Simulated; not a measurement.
**The vacancy V_Zn in ZnSe (F-43m) at charge −2**

How does the lattice of ZnSe (F-43m) respond to V_Zn at charge −2, and which states lie at the filling edge? The model is a cell of 54 host atoms with 1 Zn taken out.

Program: an electronic-structure code. Level of theory: plane-wave PAW DFT, r2SCAN and PBEsol; relaxation and single points of a defect supercell at fixed charge in a uniform background. Results are calculated unless marked as measured.

This is a report of a sequence of runs, with most program output left out.

## 1. Set-up

The cell holds 53 atoms: 26 Zn and 27 Se. Cell: a = 12.017 Å, b = 12.017 Å, c = 12.017 Å, α = 60.0°, β = 60.0°, γ = 60.0°. It derives from ZnSe (space group F-43m). Nearest the centre at fractional (0.333, 0.667, 0.667): Se30 at 2.45 Å, Se34 at 2.45 Å, Se35 at 2.45 Å, Se18 at 2.45 Å, Zn50 at 4.01 Å, Zn46 at 4.01 Å, Zn52 at 4.01 Å, Zn29 at 4.01 Å. The cell carries charge −2.

Known beforehand: the electronic dielectric constant, 7.48, and the static one, 10.54, computed on the host (DFPT, PBEsol, on the r2SCAN cell), and a cell off the functional's own equilibrium shifts the ionic part.

The cell's shortest repeat is 12.0 Å.

## 2. Relaxation, r2SCAN

Each atom starts 0.05 Å or so off its site in a random direction: a symmetric start keeps its symmetry, and would miss off-centre moves and Jahn–Teller distortions. Forces are taken at one point at (¼, ¼, ¼). The cell holds 2 electrons more than the neutral one, with a uniform background that keeps it neutral on the whole.

File qm2.relax/input.yaml:

```yaml
crystal:
  lattice:
    - [0.0, 8.4973275, 8.4973275]
    - [8.4973275, 0.0, 8.4973275]
    - [8.4973275, 8.4973275, 0.0]
  atoms:
    - { symbol: Zn, position: [0.0, 0.0, 0.0] }
    - { symbol: Se, position: [0.08333333, 0.08333333, 0.08333333] }
    - { symbol: Zn, position: [0.0, 0.0, 0.33333333] }
    - { symbol: Se, position: [0.08333333, 0.08333333, 0.41666667] }
    - { symbol: Zn, position: [0.0, 0.0, 0.66666667] }
    - { symbol: Se, position: [0.08333333, 0.08333333, 0.75] }
    - { symbol: Zn, position: [0.0, 0.33333333, 0.0] }
    - { symbol: Se, position: [0.08333333, 0.41666667, 0.08333333] }
    - { symbol: Zn, position: [0.0, 0.33333333, 0.33333333] }
    - { symbol: Se, position: [0.08333333, 0.41666667, 0.41666667] }
    - { symbol: Zn, position: [0.0, 0.33333333, 0.66666667] }
    - { symbol: Se, position: [0.08333333, 0.41666667, 0.75] }
    - { symbol: Zn, position: [0.0, 0.66666667, 0.0] }
    - { symbol: Se, position: [0.08333333, 0.75, 0.08333333] }
    - { symbol: Zn, position: [0.0, 0.66666667, 0.33333333] }
    - { symbol: Se, position: [0.08333333, 0.75, 0.41666667] }
    - { symbol: Zn, position: [0.0, 0.66666667, 0.66666667] }
    - { symbol: Se, position: [0.08333333, 0.75, 0.75] }
    - { symbol: Zn, position: [0.33333333, 0.0, 0.0] }
    - { symbol: Se, position: [0.41666667, 0.08333333, 0.08333333] }
    - { symbol: Zn, position: [0.33333333, 0.0, 0.33333333] }
    - { symbol: Se, position: [0.41666667, 0.08333333, 0.41666667] }
    - { symbol: Zn, position: [0.33333333, 0.0, 0.66666667] }
    - { symbol: Se, position: [0.41666667, 0.08333333, 0.75] }
    - { symbol: Zn, position: [0.33333333, 0.33333333, 0.0] }
    - { symbol: Se, position: [0.41666667, 0.41666667, 0.08333333] }
    - { symbol: Zn, position: [0.33333333, 0.33333333, 0.33333333] }
    - { symbol: Se, position: [0.41666667, 0.41666667, 0.41666667] }
    - { symbol: Zn, position: [0.33333333, 0.33333333, 0.66666667] }
    - { symbol: Se, position: [0.41666667, 0.41666667, 0.75] }
    - { symbol: Zn, position: [0.33333333, 0.66666667, 0.0] }
    - { symbol: Se, position: [0.41666667, 0.75, 0.08333333] }
    - { symbol: Zn, position: [0.33333333, 0.66666667, 0.33333333] }
    - { symbol: Se, position: [0.41666667, 0.75, 0.41666667] }
    - { symbol: Se, position: [0.41666667, 0.75, 0.75] }
    - { symbol: Zn, position: [0.66666667, 0.0, 0.0] }
    - { symbol: Se, position: [0.75, 0.08333333, 0.08333333] }
    - { symbol: Zn, position: [0.66666667, 0.0, 0.33333333] }
    - { symbol: Se, position: [0.75, 0.08333333, 0.41666667] }
    - { symbol: Zn, position: [0.66666667, 0.0, 0.66666667] }
    - { symbol: Se, position: [0.75, 0.08333333, 0.75] }
    - { symbol: Zn, position: [0.66666667, 0.33333333, 0.0] }
    - { symbol: Se, position: [0.75, 0.41666667, 0.08333333] }
    - { symbol: Zn, position: [0.66666667, 0.33333333, 0.33333333] }
    - { symbol: Se, position: [0.75, 0.41666667, 0.41666667] }
    - { symbol: Zn, position: [0.66666667, 0.33333333, 0.66666667] }
    - { symbol: Se, position: [0.75, 0.41666667, 0.75] }
    - { symbol: Zn, position: [0.66666667, 0.66666667, 0.0] }
    - { symbol: Se, position: [0.75, 0.75, 0.08333333] }
    - { symbol: Zn, position: [0.66666667, 0.66666667, 0.33333333] }
    - { symbol: Se, position: [0.75, 0.75, 0.41666667] }
    - { symbol: Zn, position: [0.66666667, 0.66666667, 0.66666667] }
    - { symbol: Se, position: [0.75, 0.75, 0.75] }
  host:
    repeats: [3, 3, 3]
    atoms:
      - { symbol: Zn, position: [0.0, 0.0, 0.0] }
      - { symbol: Se, position: [0.25, 0.25, 0.25] }
total_charge: -2
basis:
  ecutwfc: 500
  xc_grid: 2
hamiltonian:
  xc: r2scan
  pseudopotentials: { kind: paw, paw: { folder: soft_1 } }
kpoints:
  mp_grid: { grid: [1, 1, 1], shift: [0.25, 0.25, 0.25] }
scf:
  occupations: { method: fixed }
  max_iter: 100
output:
  forces: true
  charged_corrections:
    epsilon: 7.48
    static_epsilon: 10.54
    defect_position: [0.333333, 0.666667, 0.666667]
relax:
  f_tol: 0.02
  max_steps: 80
  random_displacement: { amplitude: 0.05, seed: 4557 }
checkpoint:
  write: "../qm2.relax.run"
  compress: false
  write_wavefunctions: true
  write_every: 100000
```

Command:

```sh
$ dft run input.yaml --threads 6 --pin off --max-ram 37683MiB --backend cuda --events-out ev --progress --plain --runs-dir out
```

Elapsed: 11 s, on 1 × NVIDIA H100 80GB HBM3 with 6 threads of AMD EPYC 7R13 (Zen 3), shared host; peak memory 2.3 GiB; 15 s of CPU time.

Step by step:

| step | energy less that of the first step (eV) | largest force component (eV/Å) |
| --- | --- | --- |
| 1 | 0.0000 | 0.8607 |
| 2 | -0.8793 | 0.3290 |
| 3 | -1.0079 | 0.0954 |
| 4 | -1.0133 | 0.0527 |
| 5 | -1.0170 | 0.0060 |

The atoms that moved most (Å, from the sites as typed, ahead of the random displacement, the mean shift of all atoms taken out):

| atom | dx | dy | dz | length |
| --- | --- | --- | --- | --- |
| Se35 | -0.105 | -0.106 | -0.106 | 0.183 |
| Zn52 | 0.081 | -0.070 | -0.070 | 0.128 |
| Zn31 | -0.069 | -0.069 | 0.082 | 0.127 |
| Zn23 | -0.068 | 0.081 | -0.069 | 0.126 |
| Zn33 | 0.056 | 0.056 | 0.090 | 0.119 |
| Zn29 | 0.055 | 0.089 | 0.055 | 0.119 |
| Zn17 | 0.090 | 0.054 | 0.054 | 0.118 |
| Se30 | 0.063 | -0.048 | 0.063 | 0.101 |

The largest force component ends at 0.0060 eV/Å, within the tolerance of 0.02 eV/Å. The energy fell by 1.02 eV, counted from the randomly displaced start.

Neighbours of the ideal centre at the end:

| atom | distance (Å) |
| --- | --- |
| Se35 | 2.264 |
| Se18 | 2.350 |
| Se30 | 2.358 |
| Se34 | 2.358 |
| Zn31 | 3.902 |
| Zn23 | 3.902 |
| Zn52 | 3.906 |
| Zn17 | 3.932 |
| Zn5 | 3.932 |
| Zn13 | 3.932 |
| Zn33 | 3.935 |
| Zn29 | 3.935 |
| Zn25 | 3.938 |
| Zn21 | 3.939 |
| Zn46 | 3.945 |
| Zn50 | 3.945 |

## 3. Single point on the relaxed structure

Defect states can disperse in a cell of this size, so the energy is taken again at a 2×2×2 shifted mesh, on the relaxed structure. This run also reports how far each state near the gap is spread.

The sampling is now a 2×2×2 shifted mesh.

File qm2.point/input.yaml:

```yaml
crystal:
  checkpoint: "../qm2.relax.run"
  host: checkpoint
total_charge: -2
basis:
  ecutwfc: 500
  xc_grid: 2
hamiltonian:
  xc: r2scan
  pseudopotentials: { kind: paw, paw: { folder: soft_1 } }
kpoints:
  mp_grid: { grid: [2, 2, 2], shift: [0.5, 0.5, 0.5] }
scf:
  occupations: { method: fermi_dirac, width: 0.01 }
  max_iter: 100
output:
  forces: true
  eigenvalues: true
  charged_corrections:
    epsilon: 7.48
    static_epsilon: 10.54
    defect_position: [0.333333, 0.666667, 0.666667]
  eigenstates: { localisation: true }
  populations: true
checkpoint:
  read: "../qm2.relax.run"
  write: "../qm2.point.run"
  compress: false
  write_wavefunctions: false
  write_every: 100000
```

It took 15 s on 1 × NVIDIA H100 80GB HBM3 with 6 threads; peak memory 2.9 GiB; 57 s of CPU time.

Under r2SCAN at a 2×2×2 shifted mesh the largest force component on this structure is 0.11 eV/Å, so it isn't at rest in these settings.

States next to the filling edge at the first k-point, on the run's own zero (eigenstates.tsv). The participation number counts the atoms that a state is spread over, of 53; bands count from 0.

| spin | band | energy (eV) | occupation | participation | largest share on | share |
| --- | --- | --- | --- | --- | --- | --- |
| both | 367 | 5.526 | 2.00 | 29.1 | Se4 | 0.08 |
| both | 368 | 5.747 | 2.00 | 27.8 | Se34 | 0.09 |
| both | 369 | 5.747 | 2.00 | 27.8 | Se30 | 0.11 |
| both | 370 | 5.795 | 2.00 | 5.8 | Se35 | 0.39 |
| both | 371 | 6.196 | 2.00 | 10.9 | Se34 | 0.24 |
| both | 372 | 6.197 | 2.00 | 10.9 | Se18 | 0.23 |
| both | 373 | 8.486 | 0.00 | 50.4 | Zn3 | 0.03 |
| both | 374 | 9.150 | 0.00 | 46.9 | Zn1 | 0.03 |
| both | 375 | 9.364 | 0.00 | 41.0 | Zn36 | 0.06 |
| both | 376 | 9.563 | 0.00 | 35.7 | Zn9 | 0.06 |
| both | 377 | 9.575 | 0.00 | 42.6 | Zn3 | 0.05 |

Under r2SCAN at the first k-point of a 2×2×2 shifted mesh, the highest filled state is spread over 11 of 53 atoms, and the lowest empty one, 2.29 eV above it, is spread over 50 of 53 atoms.

Löwdin populations of the atoms near the centre, and their excess over far atoms of the same element, which can also hold differences between inequivalent host sites (the log counts sites from 0):

| atom | distance from the centre (Å) | electrons | excess |
| --- | --- | --- | --- |
| Se35 | 2.26 | 17.054 | -0.075 |
| Se18 | 2.35 | 17.073 | -0.055 |
| Se30 | 2.36 | 17.073 | -0.056 |
| Se34 | 2.36 | 17.073 | -0.056 |
| Zn31 | 3.90 | 10.726 | 0.008 |
| Zn23 | 3.90 | 10.726 | 0.008 |
| Zn52 | 3.91 | 10.726 | 0.008 |
| Zn17 | 3.93 | 10.724 | 0.007 |

## 4. Single point, PBEsol

PBEsol on the same structure is run to see how far the result rests on the functional, though not on the errors that semilocal functionals share.

File qm2.pbesol/input.yaml:

```yaml
crystal:
  checkpoint: "../qm2.relax.run"
  host: checkpoint
total_charge: -2
basis:
  ecutwfc: 420
  xc_grid: 2
hamiltonian:
  xc: pbesol
  pseudopotentials: { kind: paw, paw: { folder: soft_1 }, xc_functional: pbe }
kpoints:
  mp_grid: { grid: [2, 2, 2], shift: [0.5, 0.5, 0.5] }
scf:
  occupations: { method: fermi_dirac, width: 0.01 }
  max_iter: 100
output:
  forces: true
  eigenvalues: true
  charged_corrections:
    epsilon: 7.48
    static_epsilon: 10.54
    defect_position: [0.333333, 0.666667, 0.666667]
checkpoint:
  write: "../qm2.pbesol.run"
  compress: false
  write_wavefunctions: false
  write_every: 100000
```

Elapsed: 4 s, on 1 × NVIDIA H100 80GB HBM3 with 6 threads; peak memory 1.4 GiB; 8.4 s of CPU time.

Under PBEsol at a 2×2×2 shifted mesh the largest force component on this structure is 0.14 eV/Å, so it isn't at rest in these settings. Filled and empty levels lie 1.72 eV apart.

From the caveats of place-levels on the r2SCAN run of this state at a 2×2×2 shifted mesh, each cut to its opening words:

- charge −2: it parts from the run at its places by a charge that spreads by about 2.6 Å along one vector (1.7 Å or more is wide), by its potential at epsilon 7.48, taken [...]

## 5. What came out

```json
{"charge": "−2", "total moment": "none, the run has no spin polarisation", "energy gained in the first finished relaxation of this state as set up": "1.02 eV, from the randomly displaced start", "largest displacement from the ideal sites (r2SCAN)": "0.18 Å", "atoms nearest to the centre (r2SCAN)": "Se 2.26, Se 2.35, Se 2.36, Se 2.36, Zn 3.90, Zn 3.90, Zn 3.91, Zn 3.93, Zn 3.93, Zn 3.93, Zn 3.93, Zn 3.94, Zn 3.94, Zn 3.94 Å", "highest filled state at the first k-point": "spread over 11 of 53 atoms", "lowest empty state at the first k-point": "2.29 eV above it, spread over 50 of 53 atoms"}
```

At charge −2 the cell relaxes by 1.02 eV from its start (a figure that depends in part on that start) in its first finished relaxation; after the last one (r2SCAN) atoms stand up to 0.18 Å from the ideal sites; at the first k-point the highest filled state is spread over 11 of 53 atoms and the lowest empty one lies 2.29 eV above it. place-levels (r2SCAN) holds charge −2 at 0 μB, and puts (−1/−2) at 0.54 eV above the valence top, with a gap of 1.86 eV. The energy fell by 1.017 eV from the randomly displaced start; against the sites as typed, Se35 ends farthest off, by 0.18 Å, once the mean shift is taken out. Under r2SCAN at a 2×2×2 shifted mesh the largest force component on this structure is 0.11 eV/Å, so it isn't at rest in these settings. Against a neutral run at the same places, place-levels reads the difference in charge as wide (2.59 Å where it is widest against the cell, wide from 1.70 Å); the carrier so read can be that of either run. Limits: r2SCAN makes the gap too small and tends to spread out bound carriers; force components of up to 0.11 eV/Å remain in a run at the final settings.

[Logs are printed without paths, hosts, clocks, repeated set-up lines and the standing remarks that a program may print on its own settings, such as how far it seeks lower states.]

[Hosts, paths, dates, database ids (printed as entryN), source tags and the programs' standing remarks are cut or masked in the printed files.]

[A defect's name tells the site on which it was built; relaxed atoms can leave that site.]

[For some hosts the program warned that the k-mesh of the response run may be too coarse for force constants and the static dielectric constant; such warnings are not shown here.]
